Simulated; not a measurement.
**A T-MoS2 monolayer in a cell of 3 units: does it distort?**

Aim: test whether a periodic distortion survives relaxation in a T-MoS2 monolayer in a cell of 3 units, and see what it does to the bands.

Calculated with an electronic-structure code; DFT, PBEsol, plane-wave PAW, default files, scalar-relativistic, in the first sound run; inputs show where later runs differ.

## Step 1: Starting point

The cell holds 3 atoms: 2 S and 1 Mo. Its edges and angles: a = 3.171 Å, b = 3.171 Å, c = 18.057 Å, α = 90.0°, β = 90.0°, γ = 120.0°. It derives from MoS2. How the cell was made: sheets cut from a layered crystal; 1 sheet. Regions: L1, 1 atom (1 S); L2, 1 atom (1 Mo); L3, 1 atom (1 S). Vacuum lies along c.

## Step 2: The plain sheet

The plain sheet, as typed and not relaxed, is the reference.

input.yaml

```yaml
crystal:
  lattice:
    - [3.171, 0.0, 0.0]
    - [-1.5855, 2.746166555, 0.0]
    - [0.0, 0.0, 18.0574983333]
  atoms:
    - { symbol: S, position: [0.333333333, 0.666666667, 0.584660075] }
    - { symbol: Mo, position: [0.666666667, 0.333333333, 0.5] }
    - { symbol: S, position: [0.0, 0.0, 0.415339925] }
kpoints:
  mp_grid: { grid: [24, 24, 1] }
  band_path:
    path:
      - [0.3333333333333, 0.3333333333333, 0.0]
      - [0.0, 0.0, 0.0]
      - [0.5, 0.0, 0.0]
      - [0.3333333333333, 0.3333333333333, 0.0]
    npoints: 20
scf:
  occupations: { method: fermi_dirac, width: 0.02 }
  n_extra_bands: 8
hamiltonian:
  xc: pbesol
  pseudopotentials: { kind: paw }
output:
  forces: true
  write_potential: true
  volumetric_format: []
  dos:
    projected: true
    de: 0.05
    e_range: [-30, 12]
    method: { smearing: { sigma: 0.08, scheme: gaussian } }
  fatbands: true
```

Started as:

```bash
dft run input.yaml --threads 4 --pin off --max-ram 12288MiB --backend cpu --events-out ev --progress --plain --runs-dir out
```

Numbers of over 12 decimals in the logs are rounded to 6 here.

What it wrote:

```text
scf.n_extra_bands = 8 over 13 filled bands (N_el = 26.0): the run solves 21 bands
Engine: dft, aarch64-unknown-linux-gnu
Pseudopotentials: kind: paw
Pseudopotential: S, paw, valence charge 6, recommended cutoff 420 eV (normal), S.paw
Pseudopotential: Mo, paw, valence charge 14, recommended cutoff 420 eV (normal), Mo.paw
Functional definition: PBEsol
  exchange = pbesol_x
  correlation = pbesol_c
Crystal: 3 atoms, lattice volume = 157.246 Å³
Basis set: ecut = 420 eV, 3049 PW (Γ), exchange–correlation on 48×48×250 points (8 copies of the dense FFT grid, shifted against one another)
Bands: 21, of which v1, the nominal top of the filled ones, is band 13 counted from 1 (12 counted from 0)
Symmetry: 12 space group operations
Space group: P-3m1 (ITA 164), of the structure as read, at distance tolerance 5.4e-5 Å
k-points: 61 of 576
Non-local potential: S, projectors of the file, l = 0: 2, l = 1: 2, l = 2: 2
Non-local potential: Mo, projectors of the file, l = 0: 3, l = 1: 2, l = 2: 2, l = 3: 1
PAW form: soft (Blöchl's): semilocal exchange-correlation on the pseudo side does not see the compensation charge
PAW frozen core: S, regenerated for the run's functional, and the local potential with it (the file was generated under x = pbe(κ = 0.804, μ = 0.219515), c = pbe(β = 0.066725))
PAW frozen core: Mo, regenerated for the run's functional, and the local potential with it (the file was generated under x = pbe(κ = 0.804, μ = 0.219515), c = pbe(β = 0.066725))
PAW one-centre angular grid: S, 110 points (default); XC on 64 Gauss nodes
PAW one-centre angular grid: Mo, 590 points (default); XC on 64 Gauss nodes
Initial density: superposition of atomic densities (neutral atoms: chi_scale 0, normalization atom), corrected by the library's trained network
Initial wavefunctions: pseudopotential atomic-orbital guess
Functional: x = pbesol(κ = 0.804, μ = 0.123457), c = pbesol(β = 0.046)
SCF iter   1: F=—  HF=-6669.252532 eV  |F-HF|=—  |Δ(HF+E_count)|=         —  Δρ=4.62e-3  dr2=2.69e-2  ethr=1.77e-3  ⟨swp⟩=9.8  Hψ=9208  notcnv=0  defer=2
preconditioner: auto → LDOS  [metal: Δε(μ)=0.030 eV  Ē_g=10.437 eV  σ=0.020 eV  W_gap=0.34  n_scr=10 (ndim 8)  ℏωp=12.6 eV  f_vac=0.633  D(μ)=1.11/eV (n_scr^D=6)  β→1.0]
SCF iter   2: F=—  HF=-6669.248630 eV  |F-HF|=—  |Δ(HF+E_count)|=   3.90e-3  Δρ=1.84e-3  dr2=3.92e-3  ethr=1.03e-4  ⟨swp⟩=2.9  Hψ=2990  notcnv=0  defer=145
SCF iter   3: F=—  HF=-6669.247134 eV  |F-HF|=—  |Δ(HF+E_count)|=   1.50e-3  Δρ=2.46e-4  dr2=9.06e-5  ethr=1.51e-5  ⟨swp⟩=2.1  Hψ=2183  notcnv=0  defer=145
SCF iter   4: F=—  HF=-6669.247033 eV  |F-HF|=—  |Δ(HF+E_count)|=   1.02e-4  Δρ=5.02e-5  dr2=8.78e-6  ethr=3.48e-7  ⟨swp⟩=3.7  Hψ=2602  notcnv=0  defer=145
SCF iter   5: F=—  HF=-6669.247032 eV  |F-HF|=—  |Δ(HF+E_count)|=   1.01e-6  Δρ=1.02e-5  dr2=1.76e-7  ethr=3.38e-8  ⟨swp⟩=2.0  Hψ=1751  notcnv=0  defer=145
SCF iter   6: F=-6669.247032 eV  HF=-6669.247032 eV  |F-HF|=1.95e-8  |Δ(HF+E_count)|=   3.02e-7  Δρ=3.22e-6  dr2=1.58e-8  ethr=3.85e-10  ⟨swp⟩=19.0  Hψ=11082  notcnv=0
SCF 1 converged in 6 iterations: F = -6669.247032 eV  dr2 = 1.58e-8
  greatest PAW one-centre occupation: 0.999 electrons in one spin orbital (limit 2), on the Mo atom at site 1 (counted from 0), in its partial waves of l = 0
NSCF: frozen V_eff on 61 k-points
WARN: The input density's exchange-correlation potential varies sharply where the density is thin. Do not read a vacuum level from v_tot or v_xc, or from such a field of the output density. On a cell that repeats whose density bears no net charge and no dipole along the vacuum's axis use v_es (v_loc + v_h of the components); under efield.dipole_correction with no amplitude use v_es + v_field, which holds any external [...]
SCF converged after 6 iterations
Free energy (F): -6669.247032 eV
Harris-Foulkes:  -6669.247032 eV  (|F-HF|=1.95e-8)
Internal energy: -6669.245377 eV  (E = F + TS)
E sigma→0 (E₀):  -6669.246204 eV
Entropy (-TS):   -0.001655 eV (-0.552 meV/atom)
Fermi energy:    0.421711 eV
--- Per-component energies (eV) ---
  E_band       = -435.356413
  E_kinetic    = 657.354538
  E_local      = -14042.770797  (includes V_loc(G=0)·N_el)
  E_nonlocal   = 201.792634
  E_hartree    = 6653.782329
  E_xc         = -375.559072
  E_vxc        = -404.373078  (∫ρ·V_xc dr)
  E_paw        = -4312.069332  (= ΣΔE_a)
  E_vpaw       = -154.917861  (= ΣTr[D̂ρ^β])
  E_aug_tail   = 0.000036  (compensation charges beyond the density's cutoff)
  E_ewald      = 4547.891089
  E_core_change = 0.333198  (= ΣΔE_core)
  E_smearing   = -0.001655  (= −TS)
  E_closure    = 0.000000  (closes the sum)
  Σ components = -6669.247032   (vs F -6669.247032, Δ=0.00e0)
--- Forces (eV/Å), atoms counted from 1 ---
  atom   1  S      0.00000000    -0.00000000     0.69437205
  atom   2  Mo     0.00000000     0.00000000     0.00000000
  atom   3  S     -0.00000000     0.00000000    -0.69437205
  max |Σ_I F_I| component: 9.25e-18 eV/Å
--- Band table (eV; the first three rows and the last of 61) ---
  k-point 0: bands = [... 9 lower, -2.5537, -0.6645, -0.6645, -0.3918, 0.1187, 0.1187, 3.8553, 3.8553, ... 4 higher]
  k-point 1: bands = [... 9 lower, -2.4487, -0.8543, -0.8024, -0.4387, 0.2357, 0.2555, 3.7381, 3.8344, ... 4 higher]
  k-point 2: bands = [... 9 lower, -2.2390, -1.3153, -1.0689, -0.4894, 0.4232, 0.5175, 3.4558, 3.7822, ... 4 higher]
  k-point 60: bands = [... 9 lower, -3.5605, -3.5605, -3.3794, 0.9734, 0.9734, 1.0676, 3.7443, 3.7443, ... 4 higher]
```

It took 4.9 s on 4 threads of Arm Neoverse V2, shared host; peak memory 0.54 GiB.

Reading the cycles: dr2 is the Hartree energy of the density residual (eV), the measure of convergence; HF is the Harris–Foulkes estimate of the energy, which meets the free energy F at convergence.

Numbers from this step:

```
free energy                                    : -6669.2470 eV
energy at zero smearing                        : -6669.2462 eV
smearing term TS                               : 0.001655 eV
Fermi energy                                   : 0.4217 eV
symmetry operations                            : 12
zero of energy                                 : Fermi level
share of occupied states in no projected shell : 0.0112 of the occupied states in the window
DOS at the Fermi level                         : 1.183 states/eV/cell
```

The electronic bands at the labelled points (eV, zero at the Fermi level; # counts the bands kept):

| point | #1 | #2 | #3 | #4 | #5 | #6 | #7 |
| --- | --- | --- | --- | --- | --- | --- | --- |
| K | -3.98 | -3.98 | -3.80 | 0.55 | 0.55 | 0.65 | 3.32 |
| halfway | -3.72 | -3.53 | -2.11 | -0.78 | 0.09 | 1.22 | 2.39 |
| Γ | -2.98 | -1.09 | -1.09 | -0.81 | -0.30 | -0.30 | 3.43 |
| halfway | -4.01 | -2.27 | -2.15 | -1.48 | 0.64 | 0.79 | 2.65 |
| M | -4.35 | -2.89 | -2.10 | -1.73 | 1.00 | 1.81 | 3.63 |
| halfway | -4.30 | -3.73 | -3.04 | -0.67 | 0.97 | 1.45 | 2.75 |
| K | -3.98 | -3.98 | -3.80 | 0.55 | 0.55 | 0.65 | 3.32 |

The electronic bands as a text plot (rows in eV, shown from -4.4 to 2.2 only):

```
    2.1 |        *
    1.8 |                                          ******
    1.5 |    *******                             **      ***
    1.2 |  **       *                          **           **
    0.9 | *          ***                   *********************
    0.7 |*              *              *****                  ***
    0.4 | ***           ***          ****                       *
    0.1 |   ************   ***     ***                        **
   -0.2 |     ***             ** ***                         *
   -0.4 |        **             *                          **
   -0.7 |          **          ***                        *
   -1.0 |            ********** * ******                **
   -1.3 |                     ** **     **             *
   -1.5 |                    *     **     **         **
   -1.8 |              *******      ***     *********
   -2.1 |           ***    **        *********** *****
   -2.4 |         **      *               **          *
   -2.6 |        *       *****     ***      ***        *
   -2.9 |       *       **    *****   *        ************
   -3.2 |    ***       **              *                 * ***
   -3.5 |  **       ***                                   *   **
   -3.8 |**       ***                   *                       *
   -4.0 |******* ***                     *******           ******
   -4.3 |  *******                              **************
         K                      Γ                    M          K
```

The DOS has structure finer than the step of the table below, so its rows give means over 1 eV, whole bins alone (the curve runs from -16.7 to 5.58 eV). Peaks (eV: height): total -13.5: 4.52, -5.7: 5.10, -4.3: 5.77, -2.8: 3.75; S 3p -5.7: 3.29, -4.3: 3.32, -2.9: 3.01, -2.3: 1.74; Mo 4d -4.3: 2.14, -0.9: 1.81, 0.9: 2.44, 1.6: 2.63; S 3s -13.5: 3.46, -12.8: 2.18; Mo 5p* 2.7: 0.275, 4.3: 0.367, 5.1: 1.07, 5.4: 1.06.

* holds the states left over by the projection beside any projected weight of its own. DOS against E, zero at the Fermi level; means over each step; values in states/eV/cell:

| E (eV) | total | S 3p | Mo 4d | S 3s | Mo 5p* | Mo 5s |
| --- | --- | --- | --- | --- | --- | --- |
| -16 | 0 | 0 | 0 | 0 | 0 | 0 |
| -15 | 0.271 | 0.00671 | 6.0e-4 | 0.153 | 0.00114 | 0.109 |
| -14 | 1.38 | 0.0410 | 0.126 | 1.03 | 0.0138 | 0.160 |
| -13 | 2.35 | 0.0513 | 0.306 | 1.91 | 0.0235 | 0.0594 |
| -12 | 0.00375 | 6.0e-5 | 5.6e-5 | 0.00355 | 5.6e-5 | 8.8e-6 |
| -11 | 0 | 0 | 0 | 0 | 0 | 0 |
| -10 | 0 | 0 | 0 | 0 | 0 | 0 |
| -9 | 0 | 0 | 0 | 0 | 0 | 0 |
| -8 | 7.1e-6 | 4.2e-6 | 0 | 0 | 0 | 6.0e-7 |
| -7 | 0.597 | 0.346 | 0.191 | 0.0119 | 0.00784 | 0.0404 |
| -6 | 2.54 | 1.56 | 0.817 | 0.0615 | 0.0476 | 0.0546 |
| -5 | 2.27 | 1.34 | 0.749 | 0.0929 | 0.0465 | 0.0450 |
| -4 | 2.95 | 1.67 | 1.09 | 0.118 | 0.0504 | 0.0194 |
| -3 | 2.20 | 1.63 | 0.427 | 0.0791 | 0.0521 | 0.0131 |
| -2 | 1.61 | 1.08 | 0.460 | 0.0289 | 0.0340 | 0.00492 |
| -1 | 1.44 | 0.559 | 0.827 | 0.0155 | 0.0312 | 0.00380 |
| 0 | 1.58 | 0.772 | 0.759 | 0.00659 | 0.0294 | 0.00853 |
| 1 | 2.16 | 0.539 | 1.55 | 0.00659 | 0.0297 | 0.0349 |
| 2 | 1.11 | 0.278 | 0.737 | 0.0178 | 0.0511 | 0.0237 |
| 3 | 2.12 | 0.954 | 0.932 | 0.0799 | 0.155 | 0.00341 |
| 4 | 1.41 | 0.515 | 0.590 | 0.102 | 0.158 | 0.0410 |
| 5 | 0.768 | 0.0169 | 0.0184 | 0.0129 | 0.696 | 0.0240 |

From the Fermi level. Table of planar mean, electrostatic potential by z:

| z (Å) | planar mean, electrostatic potential (eV) |
| --- | --- |
| 0.0 | 5.09 |
| 0.5 | 5.09 |
| 1.0 | 5.09 |
| 1.5 | 5.09 |
| 2.0 | 5.09 |
| 2.5 | 5.09 |
| 3.0 | 5.09 |
| 3.5 | 5.09 |
| 4.0 | 5.09 |
| 4.5 | 5.08 |
| 5.0 | 5.07 |
| 5.5 | 4.99 |
| 6.0 | 4.63 |
| 6.5 | 2.88 |
| 7.0 | -4.33 |
| 7.5 | -8.63 |
| 8.0 | -7.96 |
| 8.5 | -12.2 |
| 9.0 | -19.5 |
| 9.5 | -13.4 |
| 10.0 | -7.74 |
| 10.5 | -8.73 |
| 11.0 | -5.29 |
| 11.5 | 2.36 |
| 12.0 | 4.54 |
| 12.5 | 4.97 |
| 13.0 | 5.06 |
| 13.5 | 5.08 |
| 14.0 | 5.09 |
| 14.5 | 5.09 |
| 15.0 | 5.09 |
| 15.5 | 5.09 |
| 16.0 | 5.09 |
| 16.5 | 5.09 |
| 17.0 | 5.09 |
| 17.5 | 5.09 |

The spectra weight each projected shell by its atomic cross section (Dirac–Hartree–Slater) and angular factor, for linear light with the analyser at 30° from the polarisation. Broadening, on top of any smearing of the DOS itself: a Gaussian of 0.45 eV and a Lorentzian of 0.05 eV plus 0.08 times the binding energy (full widths), Fermi edge at 77 K. Each atom is damped by exp[−depth/(λ cos θ)], θ = 30° from the normal, λ from the universal curve. Curves are cut 10 eV under the photon energy, above any shell that the free atom's threshold puts out of reach, or at the lower edge of the window: 11.2 eV at 21.2 eV, 16.8 eV at 150 eV, 16.8 eV at 1486.7 eV, 16.8 eV at 5950 eV and 16.8 eV at 9251.7 eV. Dipole terms alone, which is rough above 3 keV; no background, satellites or final-state effects.

How the area divides among the shells (%):

| shell | 21.2 eV | 150 eV | 1486.7 eV | 5950 eV | 9251.7 eV |
| --- | --- | --- | --- | --- | --- |
| S 3s | 0.0 | 26.0 | 39.8 | 71.2 | 78.0 |
| S 3p | 40.7 | 59.8 | 19.0 | 7.6 | 5.1 |
| Mo 5s | 0.0 | 0.5 | 1.3 | 4.5 | 6.3 |
| Mo 4d | 59.1 | 13.6 | 39.7 | 16.3 | 10.2 |

Cross sections used, in Mb an electron:

| shell | 21.2 eV | 150 eV | 1486.7 eV | 5950 eV | 9251.7 eV |
| --- | --- | --- | --- | --- | --- |
| S 3s | - | 0.067 | 9.8e-4 | 3.4e-5 | 1.0e-5 |
| S 3p | 1.1 | 0.071 | 2.5e-4 | 2.5e-6 | 5.0e-7 |
| Mo 5s | 0.022 | 0.0084 | 2.2e-4 | 1.5e-5 | 5.6e-6 |
| Mo 4d | 5.0 | 0.047 | 8.4e-4 | 8.0e-6 | 1.5e-6 |

At the Fermi level the DOS is 1.18 states/eV a cell, and on the broadened curves S 3p holds 51 % of the total there.

[end of part 1 of 5]

[Logs are printed without paths, hosts, clocks, repeated set-up lines and the standing remarks that a program may print on its own settings, such as how far it seeks lower states.]

[Hosts, paths, dates, database ids (printed as entryN), source tags and the programs' standing remarks are cut or masked in the printed files.]

[Maps of the electrostatic potential energy from the program leave out the sawtooth potential of an applied field or a dipole correction, so their vacuum need not be flat; work functions include it.]
